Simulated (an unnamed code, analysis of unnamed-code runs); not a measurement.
# V_Rb under the (110) surface of RbIO3: energy against depth, part 3 of 3

How does the energy of V_Rb change with depth under the (110) face of RbIO3? Model: a cell of 40 host atoms with 1 Rb taken out, a symmetric slab with vacuum.

unnamed code; plane-wave PAW DFT, PBE; a slab with vacuum, neutral defects.

So far. Step 2 (The clean slab): On a dense mesh the slab's energy differs by under 1 meV an atom, so the sampling is kept; the layers are compared at one sampling, where most of this error should cancel, which was not tested. Step 3 (Does the supercell reconstruct?): Atoms end at most 0.01 Å from the small cell's positions, so the small cell's structure is at least a local minimum.

## Step 5: Energies and states

Level of this step: plane-wave PAW DFT, PBE, periodic cell with vacuum; single point of a neutral defect in a slab on the structure relaxed with PBE (unnamed code).

Single points on the relaxed structures give the energies, all at one sampling, and show where the defect's states lie.

layer1_M1.point.pbe/input.yaml reads:

```yaml
crystal:
  lattice:
    - [15.629556, 0.0, 0.0]
    - [-10.402462, 3.705155, 0.0]
    - [0.0, 0.0, 25.0]
  atoms:
    - { symbol: Rb, position: [0.29375838, 0.05497923, 0.43908094] }
    - { symbol: Rb, position: [0.28776581, 0.55001802, 0.30242114] }
[... 12 atom lines left out ...]
    - { symbol: O, position: [0.33895684, 0.13887786, 0.56547733] }
[... 2 atom lines left out ...]
    - { symbol: O, position: [0.34708975, 0.37449171, 0.62439748] }
    - { symbol: O, position: [0.21843595, 0.71502186, 0.74101322] }
[... 14 atom lines left out ...]
    - { symbol: O, position: [0.79363123, 0.58210997, 0.6915979] }
[... 3 atom lines left out ...]
    - { symbol: O, position: [0.80913891, 0.29779931, 0.6254417] }
    - { symbol: O, position: [0.75533588, 0.7651691, 0.74292099] }
basis:
  ecutwfc: 420
  xc_grid: 2
hamiltonian:
  xc: pbe
kpoints:
  mp_grid: { grid: [2, 3, 1] }
magnetization:
  spin_polarized: true
  initial_magnetization: 1
  spin_locking: { lock_magnetization: hard }
scf:
  occupations: { method: fermi_dirac, width: 0.01 }
  max_iter: 80
output:
  forces: true
  eigenvalues: true
  eigenstates: { localisation: true }
  populations: true
  efg: {}
checkpoint:
  write: "../layer1_M1.point.pbe.run"
  compress: false
  write_wavefunctions: false
  write_every: 100000
```

Launch:

```bash
$ dft run input.yaml --threads 4 --pin off --max-ram 6594MiB --backend cpu --events-out ev --progress --plain --runs-dir out
```

Numbers of over 12 decimals in the logs are rounded to 6 here.

The log of the run:

```text
[...]
Rb, I: output.efg is read without spin–orbit coupling, which moves field gradients at and beside such atoms by some per cent and up to a factor of two; PAW files take it under magnetization.noncollinear and magnetization.spin_orbit
[...]
Crystal: 39 atoms, lattice volume = 1447.748 Å³
Basis set: ecut = 420 eV, 28349 PW (Γ), FFT grids on a1+a2, a1+2a2, a3, exchange–correlation on 90×128×360 points (8 copies of the dense FFT grid, shifted against one another)
Bands: 211, of which v1, the nominal top of the filled ones, is band 172 counted from 1 (171 counted from 0)
Symmetry: 1 space group operations
[...]
k-points: 4 of 6 (time reversal used)
[...]
Starting moments: Σ|m| = 1 μB on 39 of 39 sites
[...]
SCF iter   1: F=—  HF=-96616.469721 eV  |F-HF|=—  |Δ(HF+E_count)|=         —  Δρ=5.18e-2 (↑5.18e-2 ↓5.16e-2)  dr2=1.87e2  dr2_m=3.11e-2  M=1.000 μB ∫|m|=1.063 μB  β_m=0.30  ethr=3.10e-3  ⟨swp⟩=6.0  Hψ=7130  notcnv=0  defer=129
[...]
SCF iter  20: F=-96564.681984 eV  HF=-96564.681984 eV  |F-HF|=1.22e-9  |Δ(HF+E_count)|=   2.56e-9  Δρ=1.55e-7 (↑1.43e-7 ↓1.55e-7)  dr2=1.60e-9  dr2_m=1.40e-10  M=1.000 μB ∫|m|=1.095 μB  ethr=3.28e-12  ⟨swp⟩=4.0  Hψ=4265  notcnv=0
SCF 1 converged in 20 iterations: F = -96564.681984 eV  dr2 = 1.60e-9
[...]
SCF converged after 20 iterations
[...]
the last check of whether an eigenvalue changes by more than its tolerance under the output density was not made (no_room)
Magnetization: 1.0000 μB (172.0000 up, 171.0000 down)
Absolute magnetization: 1.0944 μB (∫|ρ↑−ρ↓|, with the PAW one-centre terms)
[...]
Per-site moments (μB) at R_I (Å): [(5.718262328460541e-5, 1.233071), (0.000306716, 1.206730), (0.000283855, 1.218689), [... 36 left out ...]
Free energy (F): -96564.681984 eV
[...]
Internal energy: -96564.681254 eV  (E = F + TS)
E sigma→0 (E₀):  -96564.681619 eV
Entropy (-TS):   -0.000729 eV (-0.019 meV/atom)
Fermi energy:    -0.752365 (↑ 0.863277, ↓ -0.826814) eV
[...]
--- Forces (eV/Å), atoms counted from 1 ---
  atom   1  Rb     0.00013890    -0.00041431    -0.00016024
  atom   2  Rb    -0.00149118     0.00021717     0.00080417
  [... 3 atoms left out ...]
  atom   6  I      0.00281459     0.00386378     0.00008393
  [... 8 atoms left out ...]
  atom  15  O      0.00185540     0.00168820    -0.00235614
  [... 1 atom left out ...]
  atom  17  O     -0.00109277    -0.00151101    -0.00334481
  atom  18  O      0.00020225     0.00268000    -0.00508440
  atom  19  O      0.00103094    -0.00013214    -0.00264606
  [... 6 atoms left out ...]
  atom  26  I      0.00129060    -0.00262005     0.00606227
  [... 7 atoms left out ...]
  atom  34  O     -0.00245236    -0.00036879    -0.00024206
  [... 2 atoms left out ...]
  atom  37  O     -0.00062301    -0.00123121     0.00104486
  atom  38  O      0.00224571     0.00285006    -0.00128582
  atom  39  O     -0.00305456    -0.00102972    -0.00155142
  max |Σ_I F_I| component: 1.49e-5 eV/Å
--- PAW observables at the nuclei: V_zz in 10²¹ V/m², potentials from the cell's mean, atoms counted from 1 ---
  [... 10 lines on atoms farther from the defect left out ...]
  atom   6  I  V_zz =   -43.473159   η = 0.1324   by run symmetry: allowed
            electrostatic potential = -8877.283590 V   contact ρ = 1603974.416044 e/Å³   contact ρ_s (e/Å³): all electrons +2.572740, valence +2.573139
  [... 16 lines on atoms farther from the defect left out ...]
  atom  15  O  V_zz =   +14.594686   η = 0.1029   by run symmetry: allowed
[...]
atom  17  O  V_zz =   +15.384988   η = 0.0521   by run symmetry: allowed
[...]
atom  18  O  V_zz =   +14.803237   η = 0.0715   by run symmetry: allowed
[...]
atom  19  O  V_zz =   +14.329497   η = 0.0942   by run symmetry: allowed
[...]
atom  26  I  V_zz =   -44.271170   η = 0.1335   by run symmetry: allowed
[...]
atom  34  O  V_zz =   +14.811874   η = 0.0697   by run symmetry: allowed
[...]
atom  37  O  V_zz =   +15.272990   η = 0.0231   by run symmetry: allowed
[...]
atom  38  O  V_zz =   +14.664371   η = 0.0639   by run symmetry: allowed
[...]
atom  39  O  V_zz =   +13.989767   η = 0.0992   by run symmetry: allowed
[...]
--- Band table (eV; the first three rows and the last of 8) ---
[...]
[... further k-points left out ...]
--- Löwdin populations: 39 sites ---
  site symbol       q [e]    m [muB]
     0     Rb      8.2232    -0.0003
     1     Rb      8.1841    -0.0000
  [... 3 atoms left out ...]
     5      I     14.6421     0.0232
  [... 8 atoms left out ...]
    14      O      6.8815     0.0589
  [... 1 atom left out ...]
    16      O      6.8865     0.0418
    17      O      6.8705     0.0361
    18      O      6.8041     0.0634
  [... 6 atoms left out ...]
    25      I     14.6366     0.0196
  [... 7 atoms left out ...]
    33      O      6.8529     0.0784
  [... 2 atoms left out ...]
    36      O      6.8842     0.0454
    37      O      6.8570     0.0381
    38      O      6.7976     0.0913
  spilling = 0.009621 (of n_electrons = 343.000000)
```

Wall time 3.2 min (4 threads of Arm Neoverse V1, shared host); peak memory 5.6 GiB; 13 min of CPU time.

The column dr2 measures how far the density is from self-consistency, as an energy; F and HF (Harris–Foulkes) agree once it is small.

From eigenstates.tsv, first k-point; energies on the run's zero. The participation number counts the atoms that a state is spread over, of 39; bands count from 0.

```csv
spin,band,energy (eV),occupation,participation,largest share on,share
down,164,-1.270,1.00,20.9,O14,0.08
down,165,-1.208,1.00,20.1,O19,0.09
down,166,-1.162,1.00,16.1,O38,0.13
down,167,-1.095,1.00,22.8,O18,0.08
down,168,-1.050,1.00,15.4,O16,0.11
down,169,-0.984,1.00,11.5,O14,0.21
down,170,-0.791,0.03,25.3,O8,0.06
down,171,-0.532,0.00,18.1,O39,0.10
down,172,2.424,0.00,18.4,I5,0.10
down,173,2.526,0.00,25.3,I4,0.08
down,174,2.853,0.00,19.0,I25,0.10
up,166,-1.217,1.00,20.3,O38,0.10
up,167,-1.149,1.00,15.1,O16,0.15
up,168,-1.143,1.00,21.9,O38,0.10
up,169,-1.048,1.00,10.3,O14,0.21
up,170,-0.859,1.00,26.9,O33,0.06
up,171,-0.678,1.00,23.9,O39,0.07
up,172,2.405,0.00,18.9,I4,0.09
up,173,2.498,0.00,25.4,I4,0.07
up,174,2.824,0.00,19.3,I25,0.10
up,175,3.039,0.00,21.0,I5,0.12
up,176,3.132,0.00,26.1,I6,0.07
```

Löwdin populations of the atoms near the centre, and their excess over far atoms of the same element, which can also hold differences between inequivalent host sites (the log counts sites from 0):

```
atom  distance from the centre (Å)  electrons  excess
 O19                          2.92      6.804  -0.093
 O39                          2.95      6.798  -0.099
 O34                          3.19      6.853  -0.044
 O18                          3.28      6.871  -0.027
 O38                          3.29      6.857  -0.040
 O15                          3.35      6.881  -0.016
  I6                          3.54     14.642  -0.008
 O17                          3.54      6.887  -0.011
```

The largest moments in the atoms' spheres: O39 0.07, O34 0.07, O14 0.06, O15 0.05, O16 0.05, O19 0.05 μB.

Contact couplings A = (2/3) μ0 ge μB gN μN ρs / (2S h), for each element's most abundant magnetic isotope:

```
atom  isotope  distance from the centre (Å)  contact spin density (e/Å³)  A (MHz)
 I27     127I                          3.92                         4.52    602.7
  I7     127I                          4.00                         3.68    491.3
 I26     127I                          3.67                         2.67    356.2
  I6     127I                          3.54                         2.57    343.3
 I24     127I                          7.71                         1.67    222.5
  I4     127I                          7.69                         1.67    222.3
 I25     127I                         10.11                        0.394     52.6
  I5     127I                         10.14                        0.385     51.3
 O34      17O                          3.19                       0.0426     -3.8
 O37      17O                          3.61                       0.0381     -3.4
```

Against the clean slab and Rb (bcc):

| layer | depth (Å) | total moment (μB) | formation energy (eV) | against the deepest layer (eV) |
| --- | --- | --- | --- | --- |
| 1 | 1.04 | 1 | 4.69 | -0.11 |
| 2 | 4.44 | 1 | 4.81 | 0.00 |

## Step 6: Summary of results

| Property | Result |
| --- | --- |
| highest less deepest of the layers obtained (PBE) | -0.11 eV |
| layer of the lowest energy (PBE) | 1 |

Under PBE V_Rb is 0.11 eV lower in layer 1 than in layer 2, 4.4 Å down, so it segregates to the surface. At 600 K the Boltzmann factor between the best layer and the deepest is about 9 a site, entropy of vibration left out. The clean slab's gap at this sampling is 3.11 eV. Limits: neutral states alone; one site a layer, which need not be the same crystallographic site in every layer, at most four layers; one defect on one side of the slab, 6.4 Å from its images and with no dipole correction; the deepest layer of so thin a slab is not yet bulk, and the thickness was not varied; the in-plane lattice is the database's, not relaxed here; no adsorbates, no temperature.

[Logs are printed without paths, hosts, clocks, repeated set-up lines and the standing remarks that a program may print on its own settings, such as how far it seeks lower states.]

[Hosts, paths, dates, database ids (printed as entryN), source tags and the programs' standing remarks are cut or masked in the printed files.]

[Maps of the electrostatic potential energy from the unnamed code leave out the sawtooth potential of an applied field or a dipole correction, so their vacuum need not be flat.]
